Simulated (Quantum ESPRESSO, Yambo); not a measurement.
# Quasiparticle gap of TlBr (Pm-3m) in Yambo, part 3 of 3

How does a plane-wave GW calculation on TlBr (Pm-3m) run from the first input to the gap?

Quantum ESPRESSO 7.5 and Yambo 5.3.0; PBE and many-body steps on it, plane waves. Known limits of the many-body steps: not at the basis limit; coarse k mesh.

So far. Step 3 (Bands along the symmetry lines): The gap is 1.252 eV, as in the run before at this level. Step 4 (Empty states on the mesh, 4×4×4 mesh, 252 bands): On this mesh the gap is 1.252 eV.

## 6. Screening and self-energy, 4×4×4 mesh, 252 bands, screening to 156.5 eV

Now the one-shot GW correction: screening in the RPA, then the self-energy of the levels asked for.

This step: G0W0 on PBE with spin-orbit coupling, plane waves, norm-conserving pseudopotentials.

gw4.in

```
HF_and_locXC
gw0
dyson
ppa
em1d
rim_cut
RandQpts= 1000000
RandGvec= 1 RL
EXXRLvcs= 76 Ry
VXCRLvcs= 304 Ry
Chimod= "HARTREE"
% BndsRnXp
 1 | 252 |
%
NGsBlkXp= 11.5 Ry
% LongDrXp
 1 | 1 | 1 |
%
% GbndRnge
 1 | 252 |
%
DysSolver= "n"
ExtendOut
PPAPntXp= 27.21138 eV
% QPkrange
 3 | 3 | 35 | 42 |
 10 | 10 | 35 | 42 |
 1 | 1 | 35 | 42 |
%
```

Started as:

```
$ OMP_NUM_THREADS=1 mpirun -n 4 yambo -F gw4.in -J gw4 -C gw4 > gw4.log
```

Log:

```text
 Yambo, version 5.3.0

 [02] CORE Variables Setup
 =========================

  [... cell, symmetries and grids as in the set-up ...]

  [02.05] Energies & Occupations
  ==============================

  [X] === General ===
  [X] Electronic Temperature                        :  0.000000  0.000000 [eV K]
  [X] Bosonic    Temperature                        :  0.000000  0.000000 [eV K]
  [X] Finite Temperature mode                       : no
  [X] El. density                                   :  0.60275E+24 [cm-3]
  [X] Fermi Level                                   :  7.565576 [eV]

  [X] === Gaps and Widths ===
  [X] Conduction Band Min                           :  1.251539 [eV]
  [X] Valence Band Max                              :  0.000000 [eV]
  [X] Filled Bands                                  :   38
  [X] Empty Bands                                   :   39  252
  [X] Direct Gap                                    :  1.652492 [eV]
  [X] Direct Gap localized at k                     :  3
  [X] Indirect Gap                                  :  1.251539 [eV]
  [X] Indirect Gap between kpts                     :   3  10
  [X] Last valence band width                       :  1.849228 [eV]
  [X] 1st conduction band width                     :  4.390725 [eV]

 [03] Transferred momenta grid and indexing
 ==========================================

 IBZ Q-points                                      :  10
 BZ  Q-points                                      :   64

 K/Q-points units:
 rlu = crystal or reduced units; cc = cartesian coordinates; iku = interal k-units

 Q [ 1]         [rlu]:  0.000000  0.000000  0.000000
 Q [ 2]         [rlu]:  0.000000  0.000000  0.250000
 Q [ 3]         [rlu]:  0.000000  0.000000 -0.500000
 Q [ 4]         [rlu]:  0.000000  0.250000  0.250000
 Q [ 5]         [rlu]:  0.000000  0.250000 -0.500000
 Q [ 6]         [rlu]:  0.000000 -0.500000 -0.500000
 Q [ 7]         [rlu]:  0.250000  0.250000  0.250000
 Q [ 8]         [rlu]:  0.250000  0.250000 -0.500000
 Q [ 9]         [rlu]:  0.250000 -0.500000 -0.500000
 Q [10]         [rlu]: -0.500000 -0.500000 -0.500000

 [04] Coloumb potential Random Integration (RIM)
 ===============================================

  [04.01] RIM initialization
  ==========================

  * Diagonal components only detected *

  8 x (sBL volume)        :  0.072879 [a.u.]
  sBZ random points       :  1000000
  Points outside the sBZ  :   7992674
  RL volume               :  0.583034 [a.u.]
  Integrated volume       :  0.583568 [a.u.]

  [04.02] RIM integrals
  =====================

  Gamma point sphere radius             :  0.075768 [a.u.]
  Points outside the sphere             :   799758
  [Int_sBZ(q=0) 1/q^2]*(Vol_sBZ)^(-1/3) =:  7.677921
                                 should be <:  7.795600

  Summary of Coulomb integrals for non-metallic bands |Q|[au] RIM/Bare

  Q [1] 0.100000E-4 0.984904 * Q [2] 0.208852 1.050352
  Q [4] 0.295361 1.048056 * Q [7] 0.361742 1.034451
  Q [3] 0.417703 1.019613 * Q [5] 0.467007 1.017752
  Q [8] 0.511580 1.015471 * Q [6] 0.590722 1.012155
  Q [9] 0.626555 1.010963 * Q [10] 0.723483 1.008585

 [05] Dipoles
 ============

  [05.01] Setup: observables and procedures
  =========================================

  [WARNING] [x,Vnl] slows the Dipoles computation. To neglect it rename the ns.kb_pp file

 [06] Dynamic Dielectric Matrix (PPA)
 ====================================

 [WR./gw4//ndb.pp]---------------------------------------------------------------
  Brillouin Zone Q/K grids (IBZ/BZ)                :   10   64   10   64
  RL vectors                                       :   6031 [WF]
  Coulomb cutoff potential                         : none
  Electronic Temperature                           :  0.000000 [K]
  Bosonic    Temperature                           :  0.000000 [K]
  PPA    diel. fun.  energies                      : Perdew, Burke & Ernzerhof(X)+Perdew, Burke & Ernzerhof(C)
  wavefunctions                                    : Perdew, Burke & Ernzerhof(X)+Perdew, Burke & Ernzerhof(C)
  Global Gauge                                     : length
  X matrix size                                    :   341
  X band range                                     :    1  252
  X e/h energy range                               : -1.000000 -1.000000 [eV]
  X Time ordering                                  : R
  X Hxc Kernel                                     : HARTREE
  X Drude frequency                                :  0.000000  0.000000
  X poles                                          :  100.0000 [o/o]
  RL vectors in the sum                            :   6031
  [r,Vnl] included                                 : yes
  Field direction                                  :  0.577350E-5  0.577350E-5  0.577350E-5
  BZ energy Double Grid                            : no
  BZ energy DbGd points                            : 0
  BZ Q point size factor                           : -1.000000
  X Optical Averaged directions                    : none

 [07] Local Exchange-Correlation + Non-Local Fock
 ================================================

 [VXC] Plane waves :   38089
 [EXS] Plane waves :   4801

 QP @ state[ 1 ] K range:  1  1
 QP @ state[ 1 ] b range:   35   42
 QP @ state[ 2 ] K range:  3  3
 QP @ state[ 2 ] b range:   35   42
 QP @ state[ 3 ] K range:  10  10
 QP @ state[ 3 ] b range:   35   42

 [xc] Functional : Perdew, Burke & Ernzerhof(X)+Perdew, Burke & Ernzerhof(C)
 [xc] LIBXC used to calculate xc functional
  PP Number of Atomic Species                      :  2
  NLCC RL compoments                               :   38089
  PP Number of Atomic Species                      :  2
  NLCC RL compoments                               :   38089

 [xc] E_xc :  -27.30435 [Ha]
      E_xc :  -54.60869 [Ry]

  Local XC kind (lXC) : Perdew, Burke & Ernzerhof(X)+Perdew, Burke & Ernzerhof(C)
  Non-Local XC kind (nlXC) : Hartree-Fock

  Corrections @ K [1] :  [eV]
 <35|nlXC|35> = -18.60205 -0.58009E-17 <35|lXC|35> = -13.82069  0.63175E-09
 <36|nlXC|36> = -18.60201 -0.32375E-17 <36|lXC|36> = -13.82069  0.21996E-09
 <37|nlXC|37> = -18.60201 -0.19996E-17 <37|lXC|37> = -13.82069  0.33167E-09
 <38|nlXC|38> = -18.60212 -0.14744E-16 <38|lXC|38> = -13.82069  0.153010E-8
 <39|nlXC|39> = -7.629123  0.14866E-17 <39|lXC|39> = -12.23347  0.91103E-10
 <40|nlXC|40> = -7.629123  0.21025E-17 <40|lXC|40> = -12.23347  0.113872E-8
 <41|nlXC|41> = -4.248028 -0.40541E-18 <41|lXC|41> = -8.559952  0.70425E-09
 <42|nlXC|42> = -4.248023  0.22103E-17 <42|lXC|42> = -8.559951  0.172806E-8

  Corrections @ K [3] :  [eV]
 <35|nlXC|35> = -19.49759 -0.27100E-18 <35|lXC|35> = -14.71501  0.122450E-8
 <36|nlXC|36> = -19.49759 -0.12281E-16 <36|lXC|36> = -14.71501  0.36253E-10
[...]
Corrections @ K [10] :  [eV]
[...]
<38|nlXC|38> = -18.53911  0.94950E-17 <38|lXC|38> = -13.64988 -0.67779E-09
 <39|nlXC|39> = -5.954521  0.45753E-18 <39|lXC|39> = -9.288661 -0.80625E-09
 <40|nlXC|40> = -5.954521  0.37509E-17 <40|lXC|40> = -9.288661  0.70559E-09
 <41|nlXC|41> = -5.238885  0.16851E-17 <41|lXC|41> = -8.715167  0.44473E-10
 <42|nlXC|42> = -5.239014 -0.79399E-18 <42|lXC|42> = -8.715167 -0.125479E-8

  [07.01] Hartree-Fock occupations report
  =======================================

  [Hartree-Fock] === General ===
  [Hartree-Fock] Electronic Temperature             :  0.000000  0.000000 [eV K]
  [Hartree-Fock] Bosonic    Temperature             :  0.000000  0.000000 [eV K]
  [Hartree-Fock] Finite Temperature mode            : no
  [Hartree-Fock] El. density                        :  0.60275E+24 [cm-3]
  [Hartree-Fock] Fermi Level                        :  7.565576 [eV]

  [Hartree-Fock] === Gaps and Widths ===
  [Hartree-Fock] Conduction Band Min                :  2.704821 [eV]
  [Hartree-Fock] Valence Band Max                   : -0.377297 [eV]
  [Hartree-Fock] Filled Bands                       :   38
  [Hartree-Fock] Empty Bands                        :   39  252
  [Hartree-Fock] Direct Gap                         :  3.690524 [eV]
  [Hartree-Fock] Direct Gap localized at k          :   4
  [Hartree-Fock] Indirect Gap                       :  3.082119 [eV]
  [Hartree-Fock] Indirect Gap between kpts          :   4   9
  [Hartree-Fock] Last valence band width            :  6.361167 [eV]
  [Hartree-Fock] 1st conduction band width          :  7.541791 [eV]

 [08] Dyson equation: Newton solver
 ==================================

  [08.01] G0W0 (W PPA)
  ====================

  [  GW  ] Bands range     :    1  252
  [GW/PPA] G damping       :  0.100000 [eV]

  QP @ state[ 1 ] K range:  1  1
  QP @ state[ 1 ] b range:   35   42
  QP @ state[ 2 ] K range:  3  3
  QP @ state[ 2 ] b range:   35   42
  QP @ state[ 3 ] K range:  10  10
  QP @ state[ 3 ] b range:   35   42

   Sc/G bands                                       :    1  252
   Sc/G damping                                     :  0.100000 ev
   Sc bands terminator                              : no
   Sx RL components                                 :   4801

   QP @ state[ 1 ] K range                          :  1  1
   QP @ state[ 1 ] b range                          :   35   42
   QP @ state[ 2 ] K range                          :  3  3
   QP @ state[ 2 ] b range                          :   35   42
   QP @ state[ 3 ] K range                          :  10  10
   QP @ state[ 3 ] b range                          :   35   42
   GF energies kind                                 : Perdew, Burke & Ernzerhof(X)+Perdew, Burke & Ernzerhof(C)
   GF WF`s kind                                     : Perdew, Burke & Ernzerhof(X)+Perdew, Burke & Ernzerhof(C)
   Xs energies kind                                 : Perdew, Burke & Ernzerhof(X)+Perdew, Burke & Ernzerhof(C)
   Xs WF`s kind                                     : Perdew, Burke & Ernzerhof(X)+Perdew, Burke & Ernzerhof(C)

 [11] Game Over & Game summary
```

Numbers from this step:

| Quantity | Value |
| --- | --- |
| G0W0 gap on the points computed | 2.920 eV |
| starting gap on the mesh | 1.252 eV |
| k of the valence top | 0, 0, -0.5 |
| k of the conduction bottom | -0.5, -0.5, -0.5 |
| least direct G0W0 gap on the computed points | 3.190 eV |
| Z at the valence top | 0.8062 |
| Z at the conduction bottom | 0.8288 |

The gap on the mesh goes from 1.25 eV to 2.92 eV, a correction of +1.67 eV.

Limits: finite bands, cutoff and mesh; coarse k mesh. v1 is the top filled band, c1 the lowest empty one. The levels before and after the correction (eV, zero at the valence-band top of each column):

```
           conduction bottom  valence top
Kohn-Sham               1.25         0.00
     G0W0               2.92         0.00
```

```
                            level  energy (eV)
Kohn-Sham           (0 0 -0.5) v3       -0.685
Kohn-Sham        (0 0 -0.5) v2-v1        0.000
Kohn-Sham        (0 0 -0.5) c1-c2        1.652
Kohn-Sham           (0 0 -0.5) c3        5.147
Kohn-Sham  (-0.5 -0.5 -0.5) v3-v1       -1.849
Kohn-Sham  (-0.5 -0.5 -0.5) c1-c2        1.252
Kohn-Sham     (-0.5 -0.5 -0.5) c3        2.442
     G0W0           (0 0 -0.5) v3       -0.993
     G0W0        (0 0 -0.5) v2-v1        0.000
     G0W0        (0 0 -0.5) c1-c2        3.190
     G0W0           (0 0 -0.5) c3        7.105
     G0W0  (-0.5 -0.5 -0.5) v3-v1       -2.130
     G0W0  (-0.5 -0.5 -0.5) c1-c2        2.920
     G0W0     (-0.5 -0.5 -0.5) c3        3.998
```

## 7. Where the time went

Times are wall times on the hardware named with each run, good to a factor of about two.

```
                          step    time  memory (GiB)
                  ground state    42 s          0.62
bands along the symmetry lines    29 s          0.41
      empty states on the mesh    90 s           1.0
```

## 8. What came out

| Quantity | Value |
| --- | --- |
| PBE gap | 1.25 eV, indirect |
| G0W0 gap on the mesh | 2.92 eV |
| GW settings | 4×4×4 mesh, 252 bands, screening to 156.5 eV, Godby-Needs plasmon pole |
| known limits | not at the basis limit; coarse k mesh |

G0W0 moves the gap on the mesh from 1.25 eV to 2.92 eV (+1.67 eV), with Z of 0.81 and 0.83 at the edges. Only 3 of the mesh's irreducible points were corrected, so a valley elsewhere could overtake. The dearest step here is «screening and self-energy». Bands and cutoff are finite, so the gap is not at the basis limit. The miss can reach some tenths of an eV and take either sign; the mesh is an error of its own. In the G0W0 run levels were corrected at 3 k points alone, so a gap called «on the mesh» is the least over those, and an edge elsewhere would be missed. The 4×4×4 mesh is coarse for this cell, which bears on the long-range parts of exchange and screening.

[Paths, hosts, dates, memory and timing lines, banners, echoed tables and standing remarks are left out of the program output.]

[Logs are printed without paths, hosts, clocks, repeated set-up lines and the standing remarks that a program may print on its own settings, such as how far it seeks lower states.]

[Runs of the session that timed out or met a known fault of the program may be left out.]

[Hosts, paths, dates, database ids (printed as entryN), source tags and the programs' standing remarks are cut or masked in the printed files.]
